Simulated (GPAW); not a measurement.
# Bands by layer and vacuum level of the (100) face of fcc Al (8-atom slab), part 2 of 3

Wanted: the bands by layer, the work function or ionisation potential, and valence spectra of the (100) face of fcc Al (8-atom slab).

What experiments report for this system:
- Work function, clean Al(100): 4.41 eV (quoted literature experimental value). Quoted in “Microstructure, Corrosion and Mechanical Properties of TiC Particles/Al-5Mg Composite Fillers for Tungsten Arc Welding of 5083 Aluminum Alloy”, 2019, pmc:6766326.
- Band energy, surface-state band bottom at Gamma-bar, energy below Fermi level: 2.76 eV (angle-resolved UPS (He I); sputtered and annealed clean single-crystal surface; Band bottom from a parabolic fit to the photoemission dispersion; Table II credits the experimental values to ref. 10). Quoted in “Theoretical analysis of the electronic structure of the stable and metastable c(2x2) phases of Na on Al(001): Comparison with angle-resolved ultra-violet photoemission spectra”, 1998, arxiv:cond-mat/9808012.

GPAW 26.7.0; DFT, PBEsol, PAW datasets of GPAW, plane waves, scalar-relativistic.

So far, work function, upper face (eV): step 2 (relaxation) 4.30.

### 3. Bands by layer

This is the main run. States are solved along the surface zone's path and weighed by where they lie along the normal, since photoemission sees the top layers.

run.py

```python
import json
import numpy as np
from ase import Atoms
from ase.parallel import paropen
from gpaw import GPAW, PW, FermiDirac, Mixer, MixerDif, setup_paths

setup_paths.insert(0, '.')
atoms = Atoms(['Al', 'Al', 'Al', 'Al', 'Al', 'Al', 'Al', 'Al'],
              cell=[[2.863782, 0.0, 0.0], [0.0, 2.863782, 0.0], [0.0, 0.0, 28.175]],
              scaled_positions=[[0.0, 0.0, 0.751915], [0.5, 0.5, 0.680012], [-0.0, 0.0, 0.607052], [0.5, 0.5, 0.535936], [0.0, 0.0, 0.464064], [0.5, 0.5, 0.392948], [0.0, -0.0, 0.319988], [0.5, 0.5, 0.248085]],
              pbc=(True, True, True))
params = dict(mode=PW(420),
              xc='PBEsol',
              kpts={'size': (14, 14, 1), 'gamma': True},
              occupations=FermiDirac(0.05),
              nbands=-9,
              maxiter=200,
              txt='gs.txt',
              mixer=Mixer(0.05, 8, 80))
atoms.calc = calc = GPAW(**params)
atoms.get_potential_energy()
ef = calc.get_fermi_level()
nk, ns = len(calc.get_ibz_k_points()), calc.get_number_of_spins()
out = dict(free=atoms.get_potential_energy(force_consistent=True), ef=ef, nel=calc.get_number_of_electrons(), cell=atoms.cell[:], frac=atoms.get_scaled_positions(wrap=False),
           eig=[[calc.get_eigenvalues(k, s) for k in range(nk)] for s in range(ns)], forces=atoms.get_forces(apply_constraint=False))
out['v'] = calc.get_electrostatic_potential().mean(axis=(0, 1))
out['site_potential'] = calc.get_atomic_electrostatic_potentials()
dos = calc.dos(shift_fermi_level=False)
e = ef + np.arange(-30, 12, 0.05)
out['e'], out['dos'] = e - ef, dos.raw_dos(e, width=0.15)
kpts = [[0.5, 0.5, 0.0], [0.475, 0.475, 0.0], [0.45, 0.45, 0.0], [0.425, 0.425, 0.0], ..., [0.5, 0.464286, 0.0]]  # list cut here
bands = calc.fixed_density(kpts=kpts, symmetry='off', txt='bands.txt', convergence={'bands': -2})
out['band_e'] = [[bands.get_eigenvalues(k, s) for k in range(len(kpts))] for s in range(ns)]
bands.write('bands.gpw', mode='all')
with paropen('out.json', 'w') as f:
    json.dump(out, f, default=lambda a: a.tolist())
```

Launch:

```console
$ gpaw-setup -f PBEsol Al > setup.log
$ OMP_NUM_THREADS=1 mpirun -n 2 gpaw python run.py > run.log
```

Numbers of over 12 decimals in the logs are rounded to 6 here.

Output:

```text
__  _  _
 | _ |_)|_||  |
 |__||  | ||/\| - 26.7.0

units:  Angstrom and eV
cores:  2
OpenMP: True

Versions:

Paths:
        _gpaw.cpython-312-x86_64-linux-gnu.so

Git-hashes:

OMP_NUM_THREADS: 1

Environment variables:
  GPAW_CPUPY:          False
  GPAW_DEBUG:          False
  GPAW_MPI_BACKEND:    cgpaw
  GPAW_MPI_OPTIONS:    None
  GPAW_NO_C_EXTENSION: False
  GPAW_NO_GPU_MPI:     False
  GPAW_TRACE:          False
  GPAW_USE_GPUS:       False

Input parameters:
  mode=PW(ecut=420.0),
  kpts=MonkhorstPack(size=(14, 14, 1), gamma=True),
  maxiter=200,
  mixer=Pulay(name='pulay', nmaxold=8, beta=0.05, weight=80, sigma=0.015, g_ss=None),
  nbands=-9,
  occupations=Occupations(name='fermi-dirac', width=0.05, fixmagmom=False),
  xc=XC(name='PBEsol')

Diagonalizing LCAO Hamiltonian
Converting LCAO to pw mode
   .------.
  /|      |
 * |      |
 | |      |
 | |      |
 | |      |
 | |      |
 | |      |
 | |      |
 | |      |
 | |      |
 Al|      |
 | | Al   |
 | |      |
 | |      |
 | |      |
 Al|      |
 | | Al   |
 | |      |
 | |      |
 | |      |
 Al|      |
 | | Al   |
 | |      |
 | |      |
 | |      |
 Al|      |
 | | Al   |
 | |      |
 | |      |
 | |      |
 | |      |
 | |      |
 | |      |
 | |      |
 | .------.
 |/      /
 *------*

Atoms  # Å, Bohr magnetons
|   | symbol |        x |        y |         z |    initial magnetic moments |
|---|--------|----------|----------|-----------|-----------------------------|
| 0 |     Al | 0.000000 | 0.000000 | 21.185205 | ( 0.0000,  0.0000,  0.0000) |
| 1 |     Al | 1.431891 | 1.431891 | 19.159338 | ( 0.0000,  0.0000,  0.0000) |
| 2 |     Al | 0.000000 | 0.000000 | 17.103690 | ( 0.0000,  0.0000,  0.0000) |
| 3 |     Al | 1.431891 | 1.431891 | 15.099997 | ( 0.0000,  0.0000,  0.0000) |
| 4 |     Al | 0.000000 | 0.000000 | 13.075003 | ( 0.0000,  0.0000,  0.0000) |
| 5 |     Al | 1.431891 | 1.431891 | 11.071310 | ( 0.0000,  0.0000,  0.0000) |
| 6 |     Al | 0.000000 | 0.000000 |  9.015662 | ( 0.0000,  0.0000,  0.0000) |
| 7 |     Al | 1.431891 | 1.431891 |  6.989795 | ( 0.0000,  0.0000,  0.0000) |

Unit cell  # Å
| periodic |        x |        y |         z |   lengths |    angles |
|----------|----------|----------|-----------|-----------|-----------|
|      yes | 2.863782 | 0.000000 |  0.000000 |  2.863782 | 90.000000 |
|      yes | 0.000000 | 2.863782 |  0.000000 |  2.863782 | 90.000000 |
|      yes | 0.000000 | 0.000000 | 28.175000 | 28.175000 | 90.000000 |

Number of symmetries: 8
Symmetry operations  # r_c * U_cc + t_c -> r_c
|   | kind |            matrix            |
|---|------|------------------------------|
| 0 |  E   |  1, 0, 0,  0, 1, 0,  0, 0, 1 |
| 1 |  σ   |  1, 0, 0,  0,-1, 0,  0, 0, 1 |
| 2 |  σ   |  0, 1, 0,  1, 0, 0,  0, 0, 1 |
| 3 |  C4  |  0, 1, 0, -1, 0, 0,  0, 0, 1 |
| 4 |  C4  |  0,-1, 0,  1, 0, 0,  0, 0, 1 |
| 5 |  σ   |  0,-1, 0, -1, 0, 0,  0, 0, 1 |
| 6 |  σ   | -1, 0, 0,  0, 1, 0,  0, 0, 1 |
| 7 |  C2  | -1, 0, 0,  0,-1, 0,  0, 0, 1 |

BZ-sampling:
  Number of BZ points: 196
  Number of IBZ points: 36

  Monkhorst-Pack size: [14, 14, 1]
  Monkhorst-Pack shift: [0.035714, 0.035714, 0.0]

K-points  # in reciprocal-cell coordinates
|     |                                coordinates |     weight |
|-----|--------------------------------------------|------------|
|   0 | (  0.00000000,   0.00000000,   0.00000000) | 0.00510204 |
|   1 | (  0.07142857,   0.00000000,   0.00000000) | 0.02040816 |
|   2 | (  0.07142857,   0.07142857,   0.00000000) | 0.02040816 |
|   3 | (  0.14285714,   0.00000000,   0.00000000) | 0.02040816 |
|   4 | (  0.14285714,   0.07142857,   0.00000000) | 0.04081633 |
|   5 | (  0.14285714,   0.14285714,   0.00000000) | 0.02040816 |
|   6 | (  0.21428571,   0.00000000,   0.00000000) | 0.02040816 |
|   7 | (  0.21428571,   0.07142857,   0.00000000) | 0.04081633 |
|   8 | (  0.21428571,   0.14285714,   0.00000000) | 0.04081633 |
|   9 | (  0.21428571,   0.21428571,   0.00000000) | 0.02040816 |
| ... |                                            |            |
|  35 | (  0.50000000,   0.50000000,   0.00000000) | 0.00510204 |

Plane wave coefficients: 4548
Cutoff: 420.0 eV

Spin-components: 1 (collinear spins)
Bands:           21
Projectors:      40
Spin-degeneracy: 2
Datatype:        complex128

  Storage: CPU
  Wave functions: 54_323_136 bytes (27_161_568 per core)
  Projectors: 56_909_952 bytes (28_454_976 per core)

Parallelization:
  kpt:    2
  domain: 1
  band:   1

Density:
  Valence electrons: 24.0
  Components: 1
  Grid points: [ 14  14 135]
  Charge: 0.0  # |e|

Potential:
  Grid points: [ 14  14 135]

species:
  Al:
    name:    Aluminium
    Z:       13.0
    valence: 3
    core:    10
    charge:  0.0  # [|e|]
    compensation charges:
      type: gauss
      rc: 0.34  # [Å]
      lmax: 2
    cutoffs:
      filter: 1.91  # [Å]
      core: 2.36  # [Å]
    projectors
    | kind |    occ | energy [eV] | rcut [Å] |
    |------|--------|-------------|----------|
    |   3s |  2.000 |      -7.715 |    1.085 |
    |   3p |  1.000 |      -2.689 |    1.085 |
    |    s |        |      19.497 |    1.085 |
    |    p |        |      24.522 |    1.085 |
    |    d |        |       0.000 |    1.085 |

    Using partial waves for Al as LCAO basis

Reference energy: -52721.021815  # eV

eigensolver:
  PPCG
  Converge bands: occupied
  niter=2

density mixing:
  Pulay-Mixer
  Linear mixing parameters: 0.05
  Old densities: 8
  Fourier metric: weight=80, sigma=0.015

occupation numbers:
  Fermi-Dirac:
    width: 0.0500  # eV

poisson solver:
  ecut: 3360.0  # eV

xc functional:
  name: PBEsol with 2 nearest neighbor stencil

Initialization done in: 2.598 s

convergence criteria:
- Maximum [total energy] change in last 3 cyles: 0.0005 eV / valence electron
- Maximum integral of absolute [dens]ity change: 0.0001 electrons / valence electron
- Maximum integral of absolute [eigenst]ate change: 4e-08 eV^2 / valence electron
maximum number of iterations: 200

SCF iterations
|iter     |     time |      energy | eigst |  dens |
|---------|----------|-------------|-------|-------|
|iter:   1|          |  -31.801198 | -0.18 |       |
|iter:   2|          |  -31.710260 | -1.68 | -0.92 |
|iter:   3|          |  -31.636922 | -2.90 | -0.98 |
|iter:   4|          |  -31.576489 | -3.01 | -0.99 |
|iter:   5|          |  -31.546825 | -2.91 | -1.09 |
|iter:   6|          |  -31.554669 | -3.30 | -1.37 |
|iter:   7|          |  -31.550014c| -3.92 | -1.61 |
|iter:   8|          |  -31.540562 | -3.81 | -1.80 |
|iter:   9|          |  -31.539807c| -4.34 | -2.15 |
|iter:  10|          |  -31.539187c| -4.64 | -2.37 |
|iter:  11|          |  -31.539177c| -5.68 | -2.77 |
|iter:  12|          |  -31.539186c| -6.34 | -2.83 |
|iter:  13|          |  -31.539225c| -6.10 | -2.90 |
|iter:  14|          |  -31.539244c| -6.37 | -3.16 |
|iter:  15|          |  -31.539245c| -7.28 | -3.36 |
|iter:  16|          |  -31.539251c| -7.09 | -3.48 |
|iter:  17|          |  -31.539251c| -7.72c| -3.85 |
|iter:  18|          |  -31.539252c| -7.62c| -3.85 |
|iter:  19|          |  -31.539252c| -8.09c| -4.35c|

Converged in 19 steps
SCF loop duration: 42.021 s (2.212 s/step)
Energy contributions relative to reference atoms: (reference = -52721.021815)

Energy contributions:
  Kinetic:          26.173301
  Coulomb:         -13.281597
  Zero:             -0.044283
  External:          0.000000
  Xc:              -44.373216
  Entropy:          -0.026915
  Spinorbit:         0.000000
  ----------------------------
  Free energy:     -31.552709
  Extrapolated:    -31.539252

dipole moment: (-19.701113, -19.701113, -0.000054)  # |e|*Ang

Fermi level: 2.249
Eigenvalues  # (at kpt = [0.000, 0.000, 0.000])
| band index |      eig [eV] | occ [0-2] |
|------------|---------------|-----------|
|          0 |        -8.686 |     2.000 |
|          1 |        -8.273 |     2.000 |
|          2 |        -7.652 |     2.000 |
|          3 |        -6.813 |     2.000 |
|          4 |        -5.665 |     2.000 |
|          5 |        -4.367 |     2.000 |
|          6 |        -2.880 |     2.000 |
|          7 |        -1.132 |     2.000 |
|          8 |        -0.042 |     2.000 |
|          9 |         2.328 |     0.343 |
|         10 |         4.095 |     0.000 |
|         11 |         5.602 |     0.000 |
|         12 |         6.237 |     0.000 |
|         13 |         7.409 |     0.000 |
|         14 |         7.506 |     0.000 |
|         15 |         7.948 |     0.000 |
|         16 |         7.948 |     0.000 |
|        ... |               |           |
|         20 |         8.846 |     0.000 |

No gap
No difference between direct/indirect transitions

Forces  # eV/Ang
|       x |       y |        z |
|---------|---------|----------|
| 0.00000 | 0.00000 | -0.01998 |  # Al   0
| 0.00000 | 0.00000 | -0.12453 |  # Al   1
| 0.00000 | 0.00000 |  0.06823 |  # Al   2
| 0.00000 | 0.00000 | -0.12397 |  # Al   3
| 0.00000 | 0.00000 |  0.12404 |  # Al   4
| 0.00000 | 0.00000 | -0.06827 |  # Al   5
| 0.00000 | 0.00000 |  0.12454 |  # Al   6
| 0.00000 | 0.00000 |  0.01992 |  # Al   7

Force computation time: 0.418  # s

timing:  # [seconds]
  Total:  92.186  # ━━━━━━━━━━━━━━━━━━━━━━━━━━━━━━━━━━━━━━━━━━━━━━━━━━━━━━━━━
  Init:    2.075  # ━╸
  SCF:    42.021  # ━━━━━━━━━━━━━━━━━━━━━━━━━━
  Forces:  0.419  # ╸

Max RSS: 335.055  # MiB
```

Run time: 94 s. Hardware: 2 MPI ranks of Intel Xeon at 2.80GHz (Skylake/Cascade Lake), shared host.

Numbers from this step:

```
Fermi energy              : 2.249 eV
work function, upper face : 4.309 eV
work function, lower face : 4.309 eV
DOS at the Fermi level    : 3.288 states/eV/cell
```

A(k,E), total over k along the path and E. Zero: Fermi level.

Ten even steps from '_' (0.0 eV⁻¹) to '@' (7.7 eV⁻¹), each cell a mean:
```
::====--======::--..__________::--..__..::==--..____--++==::
==++==----++::::__....______..::..__..::::________::::==++==
++++----====--::______::::::____::......________::::__++++++
++++::==----==..________________::::::::..__..--::__::::**++
++++++++----::..________________..::::::..====::__..--..**++
@@**==------::....______________::--::......______--..::--@@
**====::==..........__________....::....::____..--....::--++
==----==::..__..__..::______....__--::......::==....--::::==
++====::....____..____..::..____......::..==::..__--..::====
++==::__..________..__________....__--..::______--..::----++
....__....__..______::......::______::....__..==::..----==..
__::::......__..______......______..::--..==--..__----==--__
__......__..____..______________....__--::____..==::--++..__
____::....__..__....__________....__..::::..--==::--==--____
____::......______....______....____..::--==::..==--++______
____........__..______::::::..____..__::--..::====++::______
______::..__..__..______________..__..__--==----++--________
______::......__....__________....__....====++++--__________
______..::..__..____::......::..__..__..::++++--____________
________::....__..____......____..__....::..________________
________..::..__....__________....__..::::__________________
__________::....__..::______....__....::____________________
```
Columns: k along the path (Å⁻¹) from 0 to 3.75; rows upwards: E (eV) from -7.7 to 0.981.

A(k,E), top over k along the path and E. Zero: Fermi level.

Values in eV⁻¹, 12 rows by 16 columns, each cell a mean:
```
0.90 0.77 0.98 0.65 0.38 0.22 0.06 0.13 0.51 0.25 0.47 0.66 0.23 0.27 0.80 0.92
1.13 0.77 0.85 0.71 0.07 0.14 0.30 0.23 0.26 0.38 0.46 0.11 0.27 0.46 0.56 1.15
1.31 0.93 0.74 0.50 0.14 0.02 0.02 0.02 0.13 0.62 0.37 0.59 0.46 0.31 0.46 1.16
0.94 0.79 0.49 0.28 0.31 0.14 0.03 0.06 0.34 0.61 0.37 0.16 0.31 0.49 0.42 0.89
0.85 0.54 0.29 0.14 0.31 0.30 0.38 0.36 0.26 0.43 0.40 0.63 0.48 0.41 0.49 0.95
0.48 0.28 0.18 0.19 0.12 0.37 0.24 0.33 0.25 0.32 0.48 0.21 0.47 0.44 0.74 0.56
0.17 0.32 0.24 0.19 0.17 0.06 0.21 0.11 0.08 0.26 0.59 0.54 0.31 0.61 0.86 0.12
0.03 0.39 0.25 0.20 0.20 0.18 0.05 0.09 0.27 0.18 0.53 0.61 0.64 0.86 0.45 0.02
0.01 0.32 0.24 0.21 0.18 0.19 0.32 0.27 0.10 0.23 0.41 0.75 0.90 0.72 0.06 0.01
0.01 0.13 0.39 0.21 0.22 0.18 0.05 0.09 0.28 0.19 0.33 0.82 0.76 0.17 0.02 0.01
0.01 0.02 0.35 0.23 0.19 0.21 0.34 0.30 0.13 0.22 0.37 0.32 0.12 0.02 0.01 0.01
0.00 0.01 0.22 0.36 0.20 0.23 0.08 0.16 0.23 0.27 0.38 0.04 0.02 0.01 0.01 0.00
```
Columns: k along the path (Å⁻¹) from 0 to 3.75; rows upwards: E (eV) from -7.7 to 0.981.

A(k,E), middle over k along the path and E. Zero: Fermi level.

Ten even steps from '0' (0.01 eV⁻¹) to '9' (3.29 eV⁻¹), each cell a mean:
```
234333423100000221011210003632
344224220110001210111000021343
442233220001210011100000220544
442442310000000021111013201254
444532310000000011111442012164
865323100000000022101000020239
743242000000000011111000201136
332321000010001002211023102223
334311000001110001121320021233
652000000000000001311000212236
220100100010001000211012112242
012000010000000001221321032340
020100001000000010122001422510
002110101100000110131134123400
002110000110001100022421325000
002110010002220001022123252000
000110001000000010002322540000
000211000100000100013335500000
000111010011001001012674000000
000021101000110000112210000000
000021100000000010112000000000
000002110110001101121000000000
```
Columns: k along the path (Å⁻¹) from 0 to 3.75; rows upwards: E (eV) from -7.7 to 0.981.

Peaks of A(k,E) at the labelled points: for each region the eleven nearest the zero at most, each over 6 % of that point's highest, and the highest may be left out; weight and spread sum the levels within three half widths or 0.3 eV, so near peaks share levels. Peaks of the spectral function, the first 40 of 63 rows:

```
point  weight on  E (eV)  A (1/eV)  weight near the peak  rms spread of levels (eV)
    M      total   -2.76     6.951                     2                          0
    M      total   -2.38     7.146                     2                          0
    M      total    -1.8     7.369                     2                          0
    M      total   -1.46     7.786                     2                          0
    M      total   -1.04     13.31                     4                       0.01
    M      total   -0.48     7.183                     2                          0
    M      total    0.04     7.154                     2                          0
    M      total    0.42     7.021                     2                          0
    M        top   -2.76     0.761                 0.189                          0
    M        top   -2.38     1.881                 0.547                          0
    M        top    -1.8     2.285                 0.664                          0
    M        top   -1.46     1.035                 0.198                          0
    M        top   -1.04     3.469                 1.058                       0.01
    M        top   -0.48     2.084                 0.591                          0
    M        top    0.04     1.741                 0.476                          0
    M        top    0.42     2.065                 0.598                          0
    M     middle   -2.76     4.417                 1.336                          0
    M     middle   -2.38     1.944                 0.481                          0
    M     middle    -1.8     2.415                   0.6                          0
    M     middle   -1.46     4.693                  1.33                          0
    M     middle   -1.04     4.552                 1.326                       0.01
    M     middle   -0.48     2.548                 0.709                          0
    M     middle    0.04     2.254                 0.617                          0
    M     middle    0.42     2.504                 0.719                          0
    Γ      total   -6.62     3.218                     1                          0
    Γ      total   -5.12     3.196                     1                          0
    Γ      total   -3.38     3.229                     1                          0
    Γ      total    -2.3     3.201                     1                          0
    Γ      total    0.08     3.209                     1                          0
    Γ        top   -6.62     0.931                  0.29                          0
    Γ        top   -5.12     0.887                 0.277                          0
    Γ        top   -3.38     1.054                 0.327                          0
    Γ        top    -2.3     1.025                  0.32                          0
    Γ        top    0.08     0.873                 0.272                          0
    Γ     middle   -6.62     0.989                 0.307                          0
    Γ     middle   -5.12     1.335                 0.419                          0
    Γ     middle   -3.38     0.669                 0.206                          0
    Γ     middle    -2.3       0.8                  0.25                          0
    Γ     middle    0.08     1.278                   0.4                          0
    X      total    -6.5     6.821                     2                          0
```

The planar mean, electrostatic potential oscillates, so the rows of the table below give means over windows of 1.98 Å about each position, cut where the curve ends. Its maxima inside the range that stand out by 2 % of the span (Å: eV): 8.0: -1.94, 10.0: -1.70, 12.1: -2.05, 14.1: -1.86, 16.1: -2.05, 18.2: -1.70, 20.1: -1.94. Its minima: 7.0: -13.2, 9.0: -13.3, 11.1: -13.4, 13.0: -13.4, 15.1: -13.4, 17.1: -13.4, 19.2: -13.3, 21.2: -13.2.

From the Fermi level. Table of planar mean, electrostatic potential by z; means over each step:

```
z (Å)  planar mean, electrostatic potential (eV)
 0.99                                       4.31
 2.97                                       4.31
 4.95                                       3.63
 6.93                                      -6.64
 8.91                                      -7.12
10.89                                      -7.08
12.87                                      -7.15
14.85                                      -7.10
16.83                                      -7.14
18.81                                      -7.01
20.79                                      -6.95
22.77                                       2.34
24.75                                       4.30
26.73                                       4.31
```

(Part 2 of 3 ends here.)

[Logs are printed without paths, hosts, clocks, repeated set-up lines and the standing remarks that a program may print on its own settings, such as how far it seeks lower states.]

[Hosts, paths, dates, database ids (printed as entryN), source tags and the programs' standing remarks are cut or masked in the printed files.]

[Maps of the electrostatic potential energy from the unnamed code leave out the sawtooth potential of an applied field or a dipole correction, so their vacuum need not be flat; work functions include it.]
